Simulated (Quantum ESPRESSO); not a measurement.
# MnPd: orders under biaxial strain

Wanted: the trend of the moments of MnPd with biaxial strain.

Program: Quantum ESPRESSO 7.5. Level of theory: LDA; plane waves with GBRV 1.5 LDA potentials, no spin-orbit coupling. Results are calculated unless marked as measured.

Most raw output is cut from this account.

## 1. The starting structure

Symmetry: P4/mmm, No. 123, tetragonal system. The conventional cell has a = 2.877 Å, b = 2.877 Å, c = 3.585 Å, α = 90.00°, β = 90.00°, γ = 90.00°. Nearest to Mn lie 8 Pd at 2.71 Å and 4 Mn at 2.88 Å. Nearest to Pd lie 8 Mn at 2.71 Å and 4 Pd at 2.88 Å. Farther neighbours are not listed.

The cell comes from the Crystallography Open Database.

## 2. Biaxial 0.94, ferro +

Lengths in the Cartesian xy plane scale by the factor; z is kept. Atoms keep their fractional places. Seeded atoms are those given a starting moment.

The input, pw.in:

```
&CONTROL
  calculation = 'scf'
  prefix = 'pwscf'
  outdir = './tmp'
  pseudo_dir = './pseudo'
  disk_io = 'nowf'
  tprnfor = .true.
  tstress = .true.
/
&SYSTEM
  ibrav = 0
  nat = 2
  ntyp = 2
  ecutwfc = 40
  ecutrho = 280
  nbnd = 24
  occupations = 'smearing'
  smearing = 'fd'
  degauss = 0.00367493
  nspin = 2
  starting_magnetization(1) = 0.2333
  starting_magnetization(2) = 0
/
&ELECTRONS
  conv_thr = 4d-09
  electron_maxstep = 150
  mixing_beta = 0.3
/
ATOMIC_SPECIES
Mn     54.9380 mn_lda_v1.5.uspp.F.UPF
Pd    106.4200 pd_lda_v1.4.uspp.F.UPF
CELL_PARAMETERS bohr
   5.1105375369    0.0000000000    0.0000000000
   0.0000000000    5.1105375369    0.0000000000
   0.0000000000    0.0000000000    6.7746681568
ATOMIC_POSITIONS crystal
Mn      0.0000000000    0.0000000000    0.0000000000
Pd      0.5000000000    0.5000000000    0.5000000000
K_POINTS automatic
10 10 10 0 0 0
```

Command:

```bash
> OMP_NUM_THREADS=1 mpirun -n 2 pw.x -nk 2 -in pw.in > pw.out
```

Elapsed: 55 s, on 2 MPI ranks of Arm Neoverse V1, shared host; peak memory 0.22 GiB; 1.8 min of CPU time.

Spin moment in the atom's sphere by atom:

| atom | spin moment in the atom's sphere (μB) |
| --- | --- |
| Mn1 | 3.42 |
| Pd2 | 0.36 |

This step gave:

* smearing term TS: 0.01911 eV
* pressure: 8.248 GPa
* magnetization: 3.907 μB
* absolute magnetization: 3.952 μB
* final state: ferromagnetic

## 3. Biaxial 0.94, antiferro q=(0,1/2,0) +-

The wavevector q is in fractions of the reciprocal vectors of the crystal's primitive cell, as the cells of these inputs are built from it; moments change sign between cells as cos(2π q·R).

The input, pw.in:

```
&CONTROL
  calculation = 'scf'
  prefix = 'pwscf'
  outdir = './tmp'
  pseudo_dir = './pseudo'
  disk_io = 'nowf'
  tprnfor = .true.
  tstress = .true.
/
&SYSTEM
  ibrav = 0
  nat = 4
  ntyp = 3
  ecutwfc = 40
  ecutrho = 280
  nbnd = 41
  occupations = 'smearing'
  smearing = 'fd'
  degauss = 0.00367493
  nspin = 2
  starting_magnetization(1) = 0.2333
  starting_magnetization(2) = -0.2333
  starting_magnetization(3) = 0
/
&ELECTRONS
  conv_thr = 8d-09
  electron_maxstep = 150
  mixing_beta = 0.3
/
ATOMIC_SPECIES
Mn1    54.9380 mn_lda_v1.5.uspp.F.UPF
Mn2    54.9380 mn_lda_v1.5.uspp.F.UPF
Pd    106.4200 pd_lda_v1.4.uspp.F.UPF
CELL_PARAMETERS bohr
   5.1105375369    0.0000000000    0.0000000000
   0.0000000000   10.2210750738    0.0000000000
   0.0000000000    0.0000000000    6.7746681568
ATOMIC_POSITIONS crystal
Mn1     0.0000000000    0.0000000000    0.0000000000
Mn2     0.0000000000    0.5000000000    0.0000000000
Pd      0.5000000000    0.2500000000    0.5000000000
Pd      0.5000000000    0.7500000000    0.5000000000
K_POINTS automatic
10 5 10 0 0 0
```

The job ended after 2.7 min (2 MPI ranks; peak memory 0.41 GiB; 5.4 min of CPU time).

Spin moment in the atom's sphere by atom:

| atom | spin moment in the atom's sphere (μB) |
| --- | --- |
| Mn1 | 3.33 |
| Mn2 | -3.33 |
| Pd3 | 0.00 |
| Pd4 | 0.00 |

Numbers from this step:

```yaml
smearing_term_ts: 0.02052 eV
pressure: 4.403 GPa
magnetization: 0 μB
absolute_magnetization: 7.146 μB
final_state: antiferromagnetic
```

## 4. Biaxial 0.94, no spin polarisation

The input, pw.in:

```
&CONTROL
  calculation = 'scf'
  prefix = 'pwscf'
  outdir = './tmp'
  pseudo_dir = './pseudo'
  disk_io = 'nowf'
  tprnfor = .true.
  tstress = .true.
/
&SYSTEM
  ibrav = 0
  nat = 2
  ntyp = 2
  ecutwfc = 40
  ecutrho = 280
  nbnd = 23
  occupations = 'smearing'
  smearing = 'fd'
  degauss = 0.00367493
/
&ELECTRONS
  conv_thr = 4d-09
  electron_maxstep = 150
  mixing_beta = 0.3
/
ATOMIC_SPECIES
Mn     54.9380 mn_lda_v1.5.uspp.F.UPF
Pd    106.4200 pd_lda_v1.4.uspp.F.UPF
CELL_PARAMETERS bohr
   5.1105375369    0.0000000000    0.0000000000
   0.0000000000    5.1105375369    0.0000000000
   0.0000000000    0.0000000000    6.7746681568
ATOMIC_POSITIONS crystal
Mn      0.0000000000    0.0000000000    0.0000000000
Pd      0.5000000000    0.5000000000    0.5000000000
K_POINTS automatic
10 10 10 0 0 0
```

It took 22 s on 2 MPI ranks; peak memory 0.18 GiB.

This step gave:

```
smearing term TS : 0.03807 eV
pressure         : -15.58 GPa
final state      : non-magnetic (no spin polarisation)
```

## 5. Biaxial 1.06, ferro +

pw.in: that of step 4 with these lines changed.

```diff
@@ -15,3 +15,3 @@
   ecutrho = 280
-  nbnd = 23
+  nbnd = 24
   occupations = 'smearing'
@@ -19,2 +19,5 @@
   degauss = 0.00367493
+  nspin = 2
+  starting_magnetization(1) = 0.2333
+  starting_magnetization(2) = 0
 /
@@ -29,4 +32,4 @@
 CELL_PARAMETERS bohr
-   5.1105375369    0.0000000000    0.0000000000
-   0.0000000000    5.1105375369    0.0000000000
+   5.7629465842    0.0000000000    0.0000000000
+   0.0000000000    5.7629465842    0.0000000000
    0.0000000000    0.0000000000    6.7746681568
```

It took 46 s on 2 MPI ranks; peak memory 0.25 GiB.

Read from the output:

```
smearing term TS       : 0.008913 eV
pressure               : -20.67 GPa
magnetization          : 4.464 μB
absolute magnetization : 4.51 μB
final state            : ferromagnetic
largest moment         : 4.003 μB
```

## 6. An input with a fault

One input was spoiled on purpose, to see how the program answers.

pw.in: that of step 5 with these lines changed.

```diff
@@ -15,3 +15,3 @@
   ecutrho = 280
-  nbnd = 24
+  nbnd = 22
   occupations = 'smearing'
@@ -22,2 +22,3 @@
   starting_magnetization(2) = 0
+  tot_charge = 4
 /
@@ -25,3 +26,3 @@
   conv_thr = 4d-09
-  electron_maxstep = 150
+  electron_maxstep = 60
   mixing_beta = 0.3
@@ -31,6 +32,6 @@
 Pd    106.4200 pd_lda_v1.4.uspp.F.UPF
-CELL_PARAMETERS bohr
-   5.7629465842    0.0000000000    0.0000000000
-   0.0000000000    5.7629465842    0.0000000000
-   0.0000000000    0.0000000000    6.7746681568
+CELL_PARAMETERS angstrom
+   2.8770000000    0.0000000000    0.0000000000
+   0.0000000000    2.8770000000    0.0000000000
+   0.0000000000    0.0000000000    3.5850000000
 ATOMIC_POSITIONS crystal
```

The job ended after 2.2 min (2 MPI ranks; peak memory 0.23 GiB).

The run converged, but its input is faulty, so its numbers are not to be trusted.

The fault in the input: a charge that the cell can't hold.

The two runs compared:

| quantity | this run | same start on sound input | difference |
| --- | --- | --- | --- |
| largest moment (μB) | 2.167e-4 | 3.8010 | -3.80 |
| magnetization (μB) | 0 | 4.311 | -4.31 |
| absolute magnetization (μB) | 0 | 4.358 | -4.36 |

The two runs differ clearly in the largest moment: 2.2e-4 μB against 3.80 μB.

## 7. All points

The runs not shown differ from these in the moved quantity alone.

States, by row:

| biaxial | ferro + | antiferro q=(0,1/2,0) +- | no spin polarisation |
| --- | --- | --- | --- |
| 0.94 | ferromagnetic | antiferromagnetic | non-magnetic |
| 0.96 | ferromagnetic | antiferromagnetic | non-magnetic |
| 0.98 | ferromagnetic | antiferromagnetic | non-magnetic |
| 1 | ferromagnetic | antiferromagnetic | non-magnetic |
| 1.02 | ferromagnetic | antiferromagnetic | non-magnetic |
| 1.04 | ferromagnetic | antiferromagnetic | non-magnetic |
| 1.06 | ferromagnetic | antiferromagnetic | non-magnetic |

Largest site moment against biaxial:

| biaxial (factor) | ferro + (μB) | antiferro q=(0,1/2,0) +- (μB) |
| --- | --- | --- |
| 0.9400 | 3.42 | 3.33 |
| 0.9600 | 3.62 | 3.49 |
| 0.9800 | 3.73 | 3.62 |
| 1.0000 | 3.80 | 3.73 |
| 1.0200 | 3.87 | 3.82 |
| 1.0400 | 3.94 | 3.90 |
| 1.0600 | 4.00 | 3.97 |

The energy less that of the parallel start by biaxial; values in meV a seeded atom:

| biaxial (factor) | antiferro q=(0,1/2,0) +- | no spin polarisation |
| --- | --- | --- |
| 0.9400 | -239 | 399 |
| 0.9600 | -197 | 615 |
| 0.9800 | -158 | 828 |
| 1.0000 | -127 | 1029 |
| 1.0200 | -104 | 1215 |
| 1.0400 | -85.5 | 1390 |
| 1.0600 | -69.1 | 1554 |

Energy over the lowest against biaxial; values in meV an atom:

| biaxial (factor) | ferro + | antiferro q=(0,1/2,0) +- | no spin polarisation |
| --- | --- | --- | --- |
| 0.9400 | 123 | 3.58 | 322 |
| 0.9600 | 98.5 | 0 | 406 |
| 0.9800 | 98.6 | 19.5 | 513 |
| 1.0000 | 122 | 59.0 | 637 |
| 1.0200 | 167 | 115 | 775 |
| 1.0400 | 228 | 186 | 923 |
| 1.0600 | 302 | 268 | 1079 |

## 8. Summary of results

```
moment, parallel start       : 3.42 to 4.00 μB
states met from these starts : antiferromagnetic and ferromagnetic
```

What this shows: The moment of the parallel start goes from 3.42 μB at 0.94 to 4.00 μB at 1.06. The net moment of the cell goes from 3.91 to 4.46 μB. The radius of the spheres follows the nearest distance, so part of the change of the site moments is the spheres'. The largest moment of the start antiferro q=(0,1/2,0) +- lies between 3.33 and 3.97 μB. The start antiferro q=(0,1/2,0) +- lies under the parallel one at every finished point, by 69.1 to 239 meV a seeded atom.

[Logs and program files are shortened in this print: banners, set-up blocks, solver, clock and traceback lines can be left out without a mark of their own.]

[Logs are printed without paths, hosts, clocks, repeated set-up lines and the standing remarks that a program may print on its own settings, such as how far it seeks lower states.]

[Hosts, paths, dates, database ids (printed as entryN), source tags and the programs' standing remarks are cut or masked in the printed files.]

[Where a cell is said to come from a database of computed structures, the database is the Materials Project.]
